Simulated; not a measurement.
# A breaking trace: apex to apex contact, between Ag (111) faces with pyramids, part 3 of 7

Aim: conductance and force as the electrodes are drawn apart.

The experiment to be reproduced. At 4.2 K the conductance histogram of silver contacts is dominated by one sharp peak at 1 G0 (Thijssen et al., Phys. Rev. Lett. (2006), arXiv:cond-mat/0509376).

DFT PBE, plane waves, PAW; relaxation of a junction, electrodes held but for their tips (the session's first sound run).

So far, conductance of the junction (G₀): step 3 (the open system, displacement 0 Å) 0.965.

### Step 5. Transmission, displacement 0.3 Å

This step: DFT PBE, plane waves, PAW; transmission of a junction between electrodes.

The transmission is computed for this geometry in the same way.

File input.yaml:

```yaml
crystal:
  lattice:
    - [8.8034794258, 0.0, 0.0]
    - [4.4017397129, 7.6240368244, 0.0]
    - [0.0, 0.0, 24.1696358756]
  atoms:
    - { symbol: Ag, position: [0.722222222, 0.722222222, -2.0e-10] }
    - { symbol: Ag, position: [0.722222222, 0.055555556, -2.0e-10] }
    - { symbol: Ag, position: [0.722222222, 0.388888889, -2.0e-10] }
    - { symbol: Ag, position: [0.055555556, 0.722222222, -2.0e-10] }
    - { symbol: Ag, position: [0.0555555557, 0.0555555557, -2.0e-10] }
    - { symbol: Ag, position: [0.0555555557, 0.3888888887, -2.0e-10] }
    - { symbol: Ag, position: [0.388888889, 0.722222222, -2.0e-10] }
    - { symbol: Ag, position: [0.3888888887, 0.0555555557, -2.0e-10] }
    - { symbol: Ag, position: [0.388888889, 0.388888889, -2.0e-10] }
    - { symbol: Ag, position: [0.8333333333, 0.8333333333, 0.0991327973] }
    - { symbol: Ag, position: [0.833333333, 0.166666667, 0.0991327973] }
    - { symbol: Ag, position: [0.833333333, 0.5, 0.0991327973] }
    - { symbol: Ag, position: [0.166666667, 0.833333333, 0.0991327973] }
    - { symbol: Ag, position: [0.1666666667, 0.1666666667, 0.0991327973] }
    - { symbol: Ag, position: [0.166666667, 0.5, 0.0991327973] }
    - { symbol: Ag, position: [0.5, 0.833333333, 0.0991327973] }
    - { symbol: Ag, position: [0.5, 0.166666667, 0.0991327973] }
    - { symbol: Ag, position: [0.5, 0.5, 0.0991327973] }
    - { symbol: Ag, position: [0.9444444443, 0.9444444443, 0.1982655948] }
    - { symbol: Ag, position: [0.944444444, 0.277777778, 0.1982655948] }
    - { symbol: Ag, position: [0.9444444443, 0.6111111113, 0.1982655948] }
    - { symbol: Ag, position: [0.277777778, 0.944444444, 0.1982655948] }
    - { symbol: Ag, position: [0.277777778, 0.277777778, 0.1982655948] }
    - { symbol: Ag, position: [0.277777778, 0.611111111, 0.1982655948] }
    - { symbol: Ag, position: [0.6111111113, 0.9444444443, 0.1982655948] }
    - { symbol: Ag, position: [0.611111111, 0.277777778, 0.1982655948] }
    - { symbol: Ag, position: [0.611111111, 0.611111111, 0.1982655948] }
    - { symbol: Ag, position: [0.3921068982, 0.3921068982, 0.293396964] }
    - { symbol: Ag, position: [0.7157862035, 0.3921068982, 0.293396964] }
    - { symbol: Ag, position: [0.3921068982, 0.7157862035, 0.293396964] }
    - { symbol: Ag, position: [0.5, 0.5, 0.3915513208] }
    - { symbol: Ag, position: [0.5, 0.5, 0.5093158818] }
    - { symbol: Ag, position: [0.6078931018, 0.6078931018, 0.6074702386] }
    - { symbol: Ag, position: [0.2842137965, 0.6078931018, 0.6074702386] }
    - { symbol: Ag, position: [0.6078931018, 0.2842137965, 0.6074702386] }
    - { symbol: Ag, position: [0.388888889, 0.388888889, 0.7026016078] }
    - { symbol: Ag, position: [0.388888889, 0.722222222, 0.7026016078] }
    - { symbol: Ag, position: [0.3888888887, 0.0555555557, 0.7026016078] }
    - { symbol: Ag, position: [0.722222222, 0.388888889, 0.7026016078] }
    - { symbol: Ag, position: [0.722222222, 0.722222222, 0.7026016078] }
    - { symbol: Ag, position: [0.722222222, 0.055555556, 0.7026016078] }
    - { symbol: Ag, position: [0.0555555557, 0.3888888887, 0.7026016078] }
    - { symbol: Ag, position: [0.055555556, 0.722222222, 0.7026016078] }
    - { symbol: Ag, position: [0.0555555557, 0.0555555557, 0.7026016078] }
    - { symbol: Ag, position: [0.5, 0.5, 0.8017344053] }
    - { symbol: Ag, position: [0.5, 0.833333333, 0.8017344053] }
    - { symbol: Ag, position: [0.5, 0.166666667, 0.8017344053] }
    - { symbol: Ag, position: [0.833333333, 0.5, 0.8017344053] }
    - { symbol: Ag, position: [0.8333333333, 0.8333333333, 0.8017344053] }
    - { symbol: Ag, position: [0.833333333, 0.166666667, 0.8017344053] }
    - { symbol: Ag, position: [0.166666667, 0.5, 0.8017344053] }
    - { symbol: Ag, position: [0.166666667, 0.833333333, 0.8017344053] }
    - { symbol: Ag, position: [0.1666666667, 0.1666666667, 0.8017344053] }
    - { symbol: Ag, position: [0.611111111, 0.611111111, 0.9008672028] }
    - { symbol: Ag, position: [0.6111111113, 0.9444444443, 0.9008672028] }
    - { symbol: Ag, position: [0.611111111, 0.277777778, 0.9008672028] }
    - { symbol: Ag, position: [0.9444444443, 0.6111111113, 0.9008672028] }
    - { symbol: Ag, position: [0.9444444443, 0.9444444443, 0.9008672028] }
    - { symbol: Ag, position: [0.944444444, 0.277777778, 0.9008672028] }
    - { symbol: Ag, position: [0.277777778, 0.611111111, 0.9008672028] }
    - { symbol: Ag, position: [0.277777778, 0.944444444, 0.9008672028] }
    - { symbol: Ag, position: [0.277777778, 0.277777778, 0.9008672028] }
kpoints:
  mp_grid: { grid: [4, 4, 1] }
scf:
  occupations: { method: fermi_dirac, width: 0.1 }
hamiltonian:
  xc: pbe
output:
  transmission:
    leads: [[53, 0]]
    e_range: [-0.42, 0.42]
    de: 0.035
    kmesh: [4, 4]
  write_potential: true
  write_density: true
  volumetric_format: npy
```

Command:

```
dft run input.yaml --threads 16 --pin off --max-ram 61440MiB --backend cuda --events-out ev --progress --plain --runs-dir out --max-vram 78GiB
```

Numbers of over 12 decimals in the logs are rounded to 6 here.

Log:

```text
[...]
Crystal: 62 atoms, lattice volume = 1622.219 Å³
Basis set: ecut = 420 eV, 31659 PW (Γ)
Bands: 707, of which v1, the nominal top of the filled ones, is band 589 counted from 1 (588 counted from 0)
Symmetry: 12 space group operations
[...]
k-points: 4 of 16
[...]
SCF iter   1: F=—  HF=-470604.781465 eV  |F-HF|=—  |Δ(HF+E_count)|=         —  Δρ=1.67e-3  dr2=3.75e-1  ethr=1.77e-3  ⟨swp⟩=5.0  Hψ=9445  notcnv=0  defer=331
[...]
SCF iter   8: F=-470604.777373 eV  HF=-470604.777373 eV  |F-HF|=3.53e-8  |Δ(HF+E_count)|=   3.25e-7  Δρ=2.11e-6  dr2=7.36e-8  ethr=8.49e-12  ⟨swp⟩=12.8  Hψ=13708  notcnv=0
SCF 1 converged in 8 iterations: F = -470604.777373 eV  dr2 = 7.36e-8
[...]
transmission: 18 of 120 steps passed
transmission: 26 of 120 steps passed
[...]
transmission: 120 of 120 steps passed
[...]
SCF converged after 8 iterations
[...]
--- Transmission ---
  basis      : 583 plane waves across, 30 finite elements along
  points     : 4, standing for a mesh of 4 x 4
  on the GPU : 4 of these points
[...]
filled         : 9.4 meV over the level at which it is neutral
    channels       : 7.687500e0 a spin
[...]
junction   : crystal 0 to crystal 0, -0.50 to 21.27 Å
    transmission   : 9.478382e-1 a spin
[...]
resistance     : 7.9717e-3 Ω µm² beyond half of each lead's own
```

Wall time 47 s (1 × NVIDIA GB200 with 16 threads of Arm Neoverse V2, shared host); peak memory 5.9 GiB.

This step gave:

- energy at zero smearing: -470604.4302 eV
- transmission at the energy nearest the Fermi level, one spin: 0.9478
- step of the lead's Hamiltonian: 24.2 meV
- conductance of the junction: 0.9515 G₀
- conductance of the bulk lead, a 3×3 cell, mean over the mesh: 7.649 G₀

The transmission, one spin by energy, zero at the Fermi level:

| energy (eV) | transmission, one spin |
| --- | --- |
| -0.420 | 0.946 |
| -0.385 | 0.95 |
| -0.350 | 0.957 |
| -0.315 | 0.953 |
| -0.245 | 0.926 |
| -0.210 | 0.929 |
| -0.175 | 0.932 |
| -0.140 | 0.935 |
| -0.105 | 0.954 |
| -0.070 | 0.992 |
| -0.035 | 0.957 |
| 0.000 | 0.948 |
| 0.035 | 0.944 |
| 0.070 | 0.942 |
| 0.105 | 0.939 |
| 0.140 | 0.935 |
| 0.175 | 0.909 |
| 0.210 | 0.917 |
| 0.245 | 0.876 |
| 0.280 | 0.962 |
| 0.315 | 0.865 |
| 0.350 | 0.806 |
| 0.385 | 0.781 |
| 0.420 | 0.770 |

The conductance is 0.951 G₀. The conductance is 0.99 times that of the last run that gave one. The lead's Hamiltonian steps by 24.2 meV, which the program lets pass, though it counts in the error estimate. The largest term of the program's error estimate is 27 %, from the k-mesh.

### Step 6. Relaxing the junction, displacement 0.6 Å

This step: DFT PBE, plane waves, PAW; relaxation of a junction, electrodes held but for their tips.

The electrodes are moved to a displacement of 0.6 Å, starting from the last relaxed geometry, with the added length put in thirds behind each tip atom and into one gap between the tips; the free atoms then relax.

The cell differs from the one that the last finished run ended in (c 24.170 → 24.470 Å).

File input.yaml:

```yaml
crystal:
  lattice:
    - [8.8034794258, 0.0, 0.0]
    - [4.4017397129, 7.6240368244, 0.0]
    - [0.0, 0.0, 24.4696358756]
  atoms:
    - { symbol: Ag, position: [0.722222222, 0.722222222, 0.0] }
    - { symbol: Ag, position: [0.722222222, 0.055555556, 0.0] }
    - { symbol: Ag, position: [0.722222222, 0.388888889, 0.0] }
    - { symbol: Ag, position: [0.055555556, 0.722222222, 0.0] }
    - { symbol: Ag, position: [0.055555556, 0.055555556, 0.0] }
    - { symbol: Ag, position: [0.055555556, 0.388888889, 0.0] }
    - { symbol: Ag, position: [0.388888889, 0.722222222, 0.0] }
    - { symbol: Ag, position: [0.388888889, 0.055555556, 0.0] }
    - { symbol: Ag, position: [0.388888889, 0.388888889, 0.0] }
    - { symbol: Ag, position: [0.833333333, 0.833333333, 0.09791742] }
    - { symbol: Ag, position: [0.833333333, 0.166666667, 0.09791742] }
    - { symbol: Ag, position: [0.833333333, 0.5, 0.09791742] }
    - { symbol: Ag, position: [0.166666667, 0.833333333, 0.09791742] }
    - { symbol: Ag, position: [0.166666667, 0.166666667, 0.09791742] }
    - { symbol: Ag, position: [0.166666667, 0.5, 0.09791742] }
    - { symbol: Ag, position: [0.5, 0.833333333, 0.09791742] }
    - { symbol: Ag, position: [0.5, 0.166666667, 0.09791742] }
    - { symbol: Ag, position: [0.5, 0.5, 0.09791742] }
    - { symbol: Ag, position: [0.944444444, 0.944444444, 0.19583484] }
    - { symbol: Ag, position: [0.944444444, 0.277777778, 0.19583484] }
    - { symbol: Ag, position: [0.944444444, 0.611111111, 0.19583484] }
    - { symbol: Ag, position: [0.277777778, 0.944444444, 0.19583484] }
    - { symbol: Ag, position: [0.277777778, 0.277777778, 0.19583484] }
    - { symbol: Ag, position: [0.277777778, 0.611111111, 0.19583484] }
    - { symbol: Ag, position: [0.611111111, 0.944444444, 0.19583484] }
    - { symbol: Ag, position: [0.611111111, 0.277777778, 0.19583484] }
    - { symbol: Ag, position: [0.611111111, 0.611111111, 0.19583484] }
    - { symbol: Ag, position: [0.392106898, 0.392106898, 0.28979989] }
    - { symbol: Ag, position: [0.715786204, 0.392106898, 0.28979989] }
    - { symbol: Ag, position: [0.392106898, 0.715786204, 0.28979989] }
    - { symbol: Ag, position: [0.5, 0.5, 0.390837563] }
    - { symbol: Ag, position: [0.5, 0.5, 0.511245017] }
    - { symbol: Ag, position: [0.607893102, 0.607893102, 0.61228269] }
    - { symbol: Ag, position: [0.284213796, 0.607893102, 0.61228269] }
    - { symbol: Ag, position: [0.607893102, 0.284213796, 0.61228269] }
    - { symbol: Ag, position: [0.388888889, 0.388888889, 0.70624774] }
    - { symbol: Ag, position: [0.388888889, 0.722222222, 0.70624774] }
    - { symbol: Ag, position: [0.388888889, 0.055555556, 0.70624774] }
    - { symbol: Ag, position: [0.722222222, 0.388888889, 0.70624774] }
    - { symbol: Ag, position: [0.722222222, 0.722222222, 0.70624774] }
    - { symbol: Ag, position: [0.722222222, 0.055555556, 0.70624774] }
    - { symbol: Ag, position: [0.055555556, 0.388888889, 0.70624774] }
    - { symbol: Ag, position: [0.055555556, 0.722222222, 0.70624774] }
    - { symbol: Ag, position: [0.055555556, 0.055555556, 0.70624774] }
    - { symbol: Ag, position: [0.5, 0.5, 0.80416516] }
    - { symbol: Ag, position: [0.5, 0.833333333, 0.80416516] }
    - { symbol: Ag, position: [0.5, 0.166666667, 0.80416516] }
    - { symbol: Ag, position: [0.833333333, 0.5, 0.80416516] }
    - { symbol: Ag, position: [0.833333333, 0.833333333, 0.80416516] }
    - { symbol: Ag, position: [0.833333333, 0.166666667, 0.80416516] }
    - { symbol: Ag, position: [0.166666667, 0.5, 0.80416516] }
    - { symbol: Ag, position: [0.166666667, 0.833333333, 0.80416516] }
    - { symbol: Ag, position: [0.166666667, 0.166666667, 0.80416516] }
    - { symbol: Ag, position: [0.611111111, 0.611111111, 0.90208258] }
    - { symbol: Ag, position: [0.611111111, 0.944444444, 0.90208258] }
    - { symbol: Ag, position: [0.611111111, 0.277777778, 0.90208258] }
    - { symbol: Ag, position: [0.944444444, 0.611111111, 0.90208258] }
    - { symbol: Ag, position: [0.944444444, 0.944444444, 0.90208258] }
    - { symbol: Ag, position: [0.944444444, 0.277777778, 0.90208258] }
    - { symbol: Ag, position: [0.277777778, 0.611111111, 0.90208258] }
    - { symbol: Ag, position: [0.277777778, 0.944444444, 0.90208258] }
    - { symbol: Ag, position: [0.277777778, 0.277777778, 0.90208258] }
kpoints:
  mp_grid: { grid: [2, 2, 1] }
scf:
  occupations: { method: fermi_dirac, width: 0.1 }
hamiltonian:
  xc: pbe
relax:
  constraints:
    - { sites: [0, 1, 2, 3, 4, 5, 6, 7, 8, 9, 10, 11, 12, 13, 14, 15, 16, 17, 18, 19, 20, 21, 22, 23, 24, 25, 26, 35, 36, 37, 38, 39, 40, 41, 42, 43, 44, 45, 46, 47, 48, 49, 50, 51, 52, 53, 54, 55, 56, 57, 58, 59, 60, 61] }
  f_tol: 0.05
  max_steps: 45
```

Log:

```text
[...]
Crystal: 62 atoms, lattice volume = 1642.354 Å³
Basis set: ecut = 420 eV, 32091 PW (Γ), exchange–correlation on 120×120×360 points (8 copies of the dense FFT grid, shifted against one another)
Bands: 707, of which v1, the nominal top of the filled ones, is band 589 counted from 1 (588 counted from 0)
Symmetry: 12 space group operations
[...]
k-points: 2 of 4
[...]
- { symbol: Ag, position: [0.722222, 0.388888889, 0.0] }
    - { symbol: Ag, position: [0.055556, 0.722222222, 0.0] }
    - { symbol: Ag, position: [0.055556, 0.055556, 0.0] }
    - { symbol: Ag, position: [0.055556, 0.388889, 0.0] }
    - { symbol: Ag, position: [0.388889, 0.722222222, 0.0] }
    - { symbol: Ag, position: [0.388889, 0.055556, 0.0] }
[...]
- { symbol: Ag, position: [0.944444, 0.277777778, 0.902083] }
    - { symbol: Ag, position: [0.277778, 0.611111111, 0.902083] }
    - { symbol: Ag, position: [0.277778, 0.944444444, 0.902083] }
    - { symbol: Ag, position: [0.277778, 0.277777778, 0.902083] }
[key lines of the parts left out:]
SCF converged after 6 iterations
```

Elapsed: 3.2 s, on 1 × NVIDIA GB200 with 16 threads; peak memory 1.6 GiB.

Relaxation path:

| step | energy less that of the first step (eV) | largest force component (eV/Å) |
| --- | --- | --- |
| 1 | 0.0000 | 0.1369 |
| 2 | -0.0078 | 0.0788 |
| 3 | -0.0096 | 0.0279 |

The run keeps the 12 symmetry operations that it works with, so distortions that break them were not tested.

The atoms that moved most (Å):

| atom | dx | dy | dz | length |
| --- | --- | --- | --- | --- |
| Ag31 | 0.000 | 0.000 | -0.023 | 0.023 |
| Ag32 | 0.000 | 0.000 | 0.023 | 0.023 |
| Ag29 | -0.008 | 0.005 | 0.018 | 0.020 |
| Ag30 | 0.000 | -0.009 | 0.018 | 0.020 |
| Ag28 | 0.008 | 0.005 | 0.018 | 0.020 |
| Ag33 | -0.008 | -0.005 | -0.018 | 0.020 |
| Ag35 | 0.000 | 0.009 | -0.018 | 0.020 |
| Ag34 | 0.008 | -0.005 | -0.018 | 0.020 |

The largest force component on a free atom ends at 0.028 eV/Å, under the limit of 0.05. The apex atoms end 2.99 Å apart.

### Step 7. Transmission, displacement 0.6 Å

This step: DFT PBE, plane waves, PAW; transmission of a junction between electrodes.

The transmission is computed for this geometry in the same way.

File input.yaml:

```yaml
crystal:
  lattice:
    - [8.8034794258, 0.0, 0.0]
    - [4.4017397129, 7.6240368244, 0.0]
    - [0.0, 0.0, 24.4696358756]
  atoms:
    - { symbol: Ag, position: [0.722222222, 0.722222222, 0.0] }
    - { symbol: Ag, position: [0.722222222, 0.055555556, 0.0] }
    - { symbol: Ag, position: [0.722222222, 0.388888889, 0.0] }
    - { symbol: Ag, position: [0.055555556, 0.722222222, 0.0] }
    - { symbol: Ag, position: [0.0555555557, 0.0555555557, 0.0] }
    - { symbol: Ag, position: [0.0555555557, 0.3888888887, 0.0] }
    - { symbol: Ag, position: [0.388888889, 0.722222222, 0.0] }
    - { symbol: Ag, position: [0.3888888887, 0.0555555557, 0.0] }
    - { symbol: Ag, position: [0.388888889, 0.388888889, 0.0] }
    - { symbol: Ag, position: [0.8333333333, 0.8333333333, 0.09791742] }
    - { symbol: Ag, position: [0.833333333, 0.166666667, 0.09791742] }
    - { symbol: Ag, position: [0.833333333, 0.5, 0.09791742] }
    - { symbol: Ag, position: [0.166666667, 0.833333333, 0.09791742] }
    - { symbol: Ag, position: [0.1666666667, 0.1666666667, 0.09791742] }
    - { symbol: Ag, position: [0.166666667, 0.5, 0.09791742] }
    - { symbol: Ag, position: [0.5, 0.833333333, 0.09791742] }
    - { symbol: Ag, position: [0.5, 0.166666667, 0.09791742] }
    - { symbol: Ag, position: [0.5, 0.5, 0.09791742] }
    - { symbol: Ag, position: [0.9444444443, 0.9444444443, 0.19583484] }
    - { symbol: Ag, position: [0.944444444, 0.277777778, 0.19583484] }
    - { symbol: Ag, position: [0.9444444443, 0.6111111113, 0.19583484] }
    - { symbol: Ag, position: [0.277777778, 0.944444444, 0.19583484] }
    - { symbol: Ag, position: [0.277777778, 0.277777778, 0.19583484] }
    - { symbol: Ag, position: [0.277777778, 0.611111111, 0.19583484] }
    - { symbol: Ag, position: [0.6111111113, 0.9444444443, 0.19583484] }
    - { symbol: Ag, position: [0.611111111, 0.277777778, 0.19583484] }
    - { symbol: Ag, position: [0.611111111, 0.611111111, 0.19583484] }
    - { symbol: Ag, position: [0.3927058248, 0.3927058248, 0.2905246644] }
    - { symbol: Ag, position: [0.7145883503, 0.3927058248, 0.2905246644] }
    - { symbol: Ag, position: [0.3927058248, 0.7145883503, 0.2905246644] }
    - { symbol: Ag, position: [0.5, 0.5, 0.389896328] }
    - { symbol: Ag, position: [0.5, 0.5, 0.512186252] }
    - { symbol: Ag, position: [0.6072941752, 0.6072941752, 0.6115579156] }
    - { symbol: Ag, position: [0.2854116497, 0.6072941752, 0.6115579156] }
    - { symbol: Ag, position: [0.6072941752, 0.2854116497, 0.6115579156] }
    - { symbol: Ag, position: [0.388888889, 0.388888889, 0.70624774] }
    - { symbol: Ag, position: [0.388888889, 0.722222222, 0.70624774] }
    - { symbol: Ag, position: [0.3888888887, 0.0555555557, 0.70624774] }
    - { symbol: Ag, position: [0.722222222, 0.388888889, 0.70624774] }
    - { symbol: Ag, position: [0.722222222, 0.722222222, 0.70624774] }
    - { symbol: Ag, position: [0.722222222, 0.055555556, 0.70624774] }
    - { symbol: Ag, position: [0.0555555557, 0.3888888887, 0.70624774] }
    - { symbol: Ag, position: [0.055555556, 0.722222222, 0.70624774] }
    - { symbol: Ag, position: [0.0555555557, 0.0555555557, 0.70624774] }
    - { symbol: Ag, position: [0.5, 0.5, 0.80416516] }
    - { symbol: Ag, position: [0.5, 0.833333333, 0.80416516] }
    - { symbol: Ag, position: [0.5, 0.166666667, 0.80416516] }
    - { symbol: Ag, position: [0.833333333, 0.5, 0.80416516] }
    - { symbol: Ag, position: [0.8333333333, 0.8333333333, 0.80416516] }
    - { symbol: Ag, position: [0.833333333, 0.166666667, 0.80416516] }
    - { symbol: Ag, position: [0.166666667, 0.5, 0.80416516] }
    - { symbol: Ag, position: [0.166666667, 0.833333333, 0.80416516] }
    - { symbol: Ag, position: [0.1666666667, 0.1666666667, 0.80416516] }
    - { symbol: Ag, position: [0.611111111, 0.611111111, 0.90208258] }
    - { symbol: Ag, position: [0.6111111113, 0.9444444443, 0.90208258] }
    - { symbol: Ag, position: [0.611111111, 0.277777778, 0.90208258] }
    - { symbol: Ag, position: [0.9444444443, 0.6111111113, 0.90208258] }
    - { symbol: Ag, position: [0.9444444443, 0.9444444443, 0.90208258] }
    - { symbol: Ag, position: [0.944444444, 0.277777778, 0.90208258] }
    - { symbol: Ag, position: [0.277777778, 0.611111111, 0.90208258] }
    - { symbol: Ag, position: [0.277777778, 0.944444444, 0.90208258] }
    - { symbol: Ag, position: [0.277777778, 0.277777778, 0.90208258] }
kpoints:
  mp_grid: { grid: [4, 4, 1] }
scf:
  occupations: { method: fermi_dirac, width: 0.1 }
hamiltonian:
  xc: pbe
output:
  transmission:
    leads: [[53, 0]]
    e_range: [-0.42, 0.42]
    de: 0.035
    kmesh: [4, 4]
  write_potential: true
  write_density: true
  volumetric_format: npy
```

Log:

```text
[...]
Crystal: 62 atoms, lattice volume = 1642.354 Å³
Basis set: ecut = 420 eV, 32091 PW (Γ)
Bands: 707, of which v1, the nominal top of the filled ones, is band 589 counted from 1 (588 counted from 0)
Symmetry: 12 space group operations
[...]
k-points: 4 of 16
[...]
transmission: 124 of 124 steps passed
[...]
SCF converged after 8 iterations
[...]
--- Transmission ---
  basis      : 583 plane waves across, 31 finite elements along
  points     : 4, standing for a mesh of 4 x 4
  on the GPU : 4 of these points
[...]
filled         : 9.7 meV over the level at which it is neutral
    channels       : 7.687500e0 a spin
[...]
junction   : crystal 0 to crystal 0, -0.50 to 21.57 Å
    transmission   : 9.382150e-1 a spin
[...]
resistance     : 8.0822e-3 Ω µm² beyond half of each lead's own
```

The job ended after 54 s (1 × NVIDIA GB200 with 16 threads; peak memory 5.7 GiB).

The transmission, one spin by energy, zero at the Fermi level:

| energy (eV) | transmission, one spin |
| --- | --- |
| -0.420 | 0.919 |
| -0.385 | 0.927 |
| -0.350 | 0.939 |
| -0.315 | 0.936 |
| -0.245 | 0.912 |
| -0.210 | 0.916 |
| -0.175 | 0.921 |
| -0.140 | 0.928 |
| -0.105 | 0.974 |
| -0.070 | 0.953 |
| -0.035 | 0.94 |
| 0.000 | 0.938 |
| 0.035 | 0.938 |
| 0.070 | 0.938 |
| 0.105 | 0.937 |
| 0.140 | 0.936 |
| 0.175 | 0.921 |
| 0.210 | 0.928 |
| 0.245 | 0.903 |
| 0.315 | 0.791 |
| 0.350 | 0.748 |
| 0.385 | 0.733 |
| 0.420 | 0.727 |

The conductance is 0.940 G₀. The conductance is 0.99 times that of the last run that gave one. The lead's Hamiltonian steps by 24.3 meV, which the program lets pass, though it counts in the error estimate. The largest term of the program's error estimate is 34 %, from the k-mesh.

[end of part 3 of 7]

[Logs are printed without paths, hosts, clocks, repeated set-up lines and the standing remarks that a program may print on its own settings, such as how far it seeks lower states.]

[Hosts, paths, dates, database ids (printed as entryN), source tags and the programs' standing remarks are cut or masked in the printed files.]
